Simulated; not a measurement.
## BaTiO3: second-harmonic generation and kin

How strongly does BaTiO3 double the frequency of light? The cell comes from an older database entry, whose edges can differ from later determinations, mostly by under a per cent.

Calculated with an electronic-structure code; DFT, PBE, plane-wave PAW, default files, scalar-relativistic, independent-particle optical response without local fields.

This is a report of a sequence of runs, with most program output left out.

The database entry behind the starting cell differs from later determinations by our own check (c/a about 0.6 % short), so it need not match the best structure at ambient conditions.

### Step 1. Starting point

The structure is tetragonal, space group P4mm (No. 99). The conventional cell has a = 4.000 Å, b = 4.000 Å, c = 4.018 Å, α = 90.00°, β = 90.00°, γ = 90.00°. Nearest to Ba lie 12 O at 2.79 to 2.88 Å. Ti has 6 O at 1.89 to 2.13 Å nearest. Nearest to O lie 2 Ti at 2.00 Å and 4 Ba at 2.79 to 2.88 Å. Nearest to O lie 2 Ti at 1.89 to 2.13 Å and 4 Ba at 2.83 Å. Farther neighbours and most contacts between anions are not listed.

### Step 2. Ground state and bands

The self-consistent density comes first; it also tells whether there is a gap, which decides the occupations and the need for a Drude term.

This step: DFT, PBE, plane-wave PAW, default files, scalar-relativistic, ground state.

The input, input.yaml:

```yaml
crystal:
  lattice:
    - [3.9998, 0.0, 0.0]
    - [0.0, 3.9998, 0.0]
    - [0.0, 0.0, 4.018]
  atoms:
    - { symbol: Ba, position: [0.0, 0.0, 0.0] }
    - { symbol: Ti, position: [0.5, 0.5, 0.49] }
    - { symbol: O, position: [0.0, 0.5, 0.517] }
    - { symbol: O, position: [0.5, 0.0, 0.517] }
    - { symbol: O, position: [0.5, 0.5, 0.019] }
kpoints:
  mp_grid: { grid: [6, 6, 6] }
  band_path:
    path:
      - [[0.0, 0.0, 0.0], [0.0, 0.5, 0.0], [0.5, 0.5, 0.0], [0.0, 0.0, 0.0], [0.0, 0.0, 0.5], [0.0, 0.5, 0.5], [0.5, 0.5, 0.5], [0.0, 0.0, 0.5]]
      - [[0.0, 0.5, 0.0], [0.0, 0.5, 0.5]]
      - [[0.5, 0.5, 0.0], [0.5, 0.5, 0.5]]
    npoints: 6
scf:
  occupations: { method: fermi_dirac, width: 0.05 }
  n_extra_bands: 9
hamiltonian:
  xc: pbe
  pseudopotentials: { kind: paw }
output:
  forces: true
  stress: true
  populations: true
  write_bands: true
  write_density: true
  write_potential: true
  elf: true
  volumetric_format: npy
```

The run is started by

```sh
$ dft run input.yaml --threads 4 --pin off --max-ram 8192MiB --backend cpu --events-out ev --progress --plain --runs-dir out
```

Elapsed: 4.3 s, on 4 threads of Arm Neoverse V2, shared host; peak memory 0.43 GiB; 16 s of CPU time.

This step gave:

```
free energy                  : -10159.5776 eV
Fermi energy                 : 11.24 eV
gap by band count            : 1.836 eV
electrons                    : 40
symmetry operations          : 8
pressure                     : 2.428 GPa
volume                       : 64.28 Å³
gap on the path              : 1.836 eV
least direct gap on the path : 2.088 eV
```

There is a gap, 1.84 eV on the path. The cell is left with a pressure of 2.4 GPa and forces up to 0.31 eV/Å, as it stands unrelaxed at this level.

### Step 3. Spectrum

With the density converged, the vertical transitions are summed over the zone.

This step: DFT, PBE, plane-wave PAW, default files, scalar-relativistic, independent-particle optical response without local fields.

input.yaml, the sections that differ from step 2:

```yaml
kpoints:
  mp_grid: { grid: [6, 6, 6] }
scf:
  occupations: { method: fixed }
output:
  optics:
    e_range: [0, 22]
    de: 0.05
    sigma: 0.15
    nscf_kmesh: { grid: [8, 8, 8] }
    bands: { spectra_wanted_up_to: 22 }
# crystal, hamiltonian: as in step 2
```

Elapsed: 42 s, on 4 threads; peak memory 1.5 GiB.

Read-outs, printed or worked out from the files:

| Property | Result |
| --- | --- |
| electronic dielectric constant ε∞, mean over x, y and z (by symmetry where fewer were run) | 6.612 |
| absorption onset, first axis (α over 10⁴ cm⁻¹, or the direct gap if that lies higher) | 2.093 eV |
| main peak of Im epsilon, first axis | 4.147 eV |
| photocurrent from vertical transitions in a film 500 nm thick on a perfect mirror (two passes), AM1.5G, no front reflection, all carriers collected | 12.17 mA/cm² |
| least direct gap on the mesh | 2.088 eV |
| bands summed | 60 |
| spectra valid up to | 29.79 eV |
| program's estimate of the k-sum error in Im epsilon | 0.16 % |
| electrons in the f-sum | 27.16 |

The Im ε by photon energy; read off at these points:

```
photon energy (eV)  E ∥ x or y   E ∥ z
              1.50           0       0
              2.00      0.0896  8.5e-4
              2.50        2.17   0.749
              3.00        4.06    2.73
              3.50        6.14    5.68
              4.00        9.02    9.04
              4.15        9.58    10.1
              4.50        6.53    7.68
              5.00        3.83    4.53
              5.50        2.85    3.32
              6.00        2.75    2.92
              6.50        3.76    4.13
              7.00        4.63    4.85
              7.50        3.96    4.07
              8.00        3.75    4.03
              8.50        4.94    5.25
              8.75        5.25    5.30
              8.85        5.30    5.25
              9.00        5.04    5.15
              9.50        3.99    4.34
             10.00        4.64    4.45
             10.50        4.44    4.23
             11.00        3.55    3.56
             11.50        2.83    2.83
             12.00        2.64    2.72
             12.50        1.40    1.40
             13.00        1.16    1.16
             13.50        1.03    1.01
             14.00       0.803   0.819
             14.50       0.409   0.373
             15.00       0.493   0.472
             15.50        1.32    1.32
             16.00        1.18    1.14
             16.50        1.35    1.30
             17.00        2.12    2.05
             17.50        2.83    2.77
             18.00        3.92    4.05
             18.50        4.62    4.62
             19.00        5.04    4.91
             19.50        3.01    3.01
             20.00        2.22    2.16
             20.50        1.85    1.85
             21.00        2.02    2.07
             21.50        1.69    1.68
             22.00        1.30    1.39
```

The most distinct maxima of the Im ε (E ∥ x or y) lie at 4.15, 6.95, 8.85 and 19.00 eV, the highest at 4.15 eV. 

### Step 4. Second-order susceptibility

Perturbation theory gives the static χ(2) as a third derivative of the energy, with local fields and without empty bands; it vanishes with a centre of inversion.

This step: DFT, PBE, plane-wave PAW, default files, scalar-relativistic, static second-order response by perturbation theory.

input.yaml: that of step 3 with these lines changed.

```diff
@@ -18,8 +18,3 @@
   pseudopotentials: { kind: paw }
-output:
-  optics:
-    e_range: [0, 22]
-    de: 0.05
-    sigma: 0.15
-    nscf_kmesh: { grid: [8, 8, 8] }
-    bands: { spectra_wanted_up_to: 22 }
+dielectric:
+  raman: true
```

The job ended after 2.8 min (4 threads; peak memory 1.3 GiB; 11 min of CPU time).

Read-outs, printed or worked out from the files:

```
largest chi(2) component at low energy : 43.57 pm/V
```

Static second-order susceptibility; symmetry ties some of these components together. Chi2, by row:

```csv
component,χ(2) (pm/V),d (pm/V)
xxz,18.05,9.03
yyz,18.05,9.03
zzz,43.57,21.79
```

### Step 5. Summary of results

```yaml
gap_on_the_path: 1.84 eV
least_direct_gap_on_the_path: 2.09 eV
electronic_dielectric_constant_eps_infinity_mean_over_x_y_and_z_by_symmetry_where_fewer_were_run_independent_particles: 6.61
absorption_onset_first_axis_alpha_over_1e4_cm_minus1_or_the_direct_gap_if_that_lies_higher: 2.09 eV
main_peak_of_im_epsilon_first_axis: 4.15 eV
photocurrent_from_vertical_transitions_in_a_film_500_nm_thick_on_a_perfect_mirror_two_passes_am1p5g_no_front_reflection_all_carriers_collected: 12.2 mA/cm²
largest_chi_2_component_at_low_energy_second_order_susceptibility: 43.6 pm/V
```

In words: The largest component at low energy is 43.6 pm/V. In the base spectrum excitons and phonon-assisted transitions are missing, and so are local fields; PBE gaps are as a rule too small, which pulls the onset down and ε∞ up. In the base run ε includes the program's bounded estimate of what the bands above those summed add. Spin-orbit coupling is left out although heavy atoms are present.

[Logs are printed without paths, hosts, clocks, repeated set-up lines and the standing remarks that a program may print on its own settings, such as how far it seeks lower states.]

[Hosts, paths, dates, database ids (printed as entryN), source tags and the programs' standing remarks are cut or masked in the printed files.]
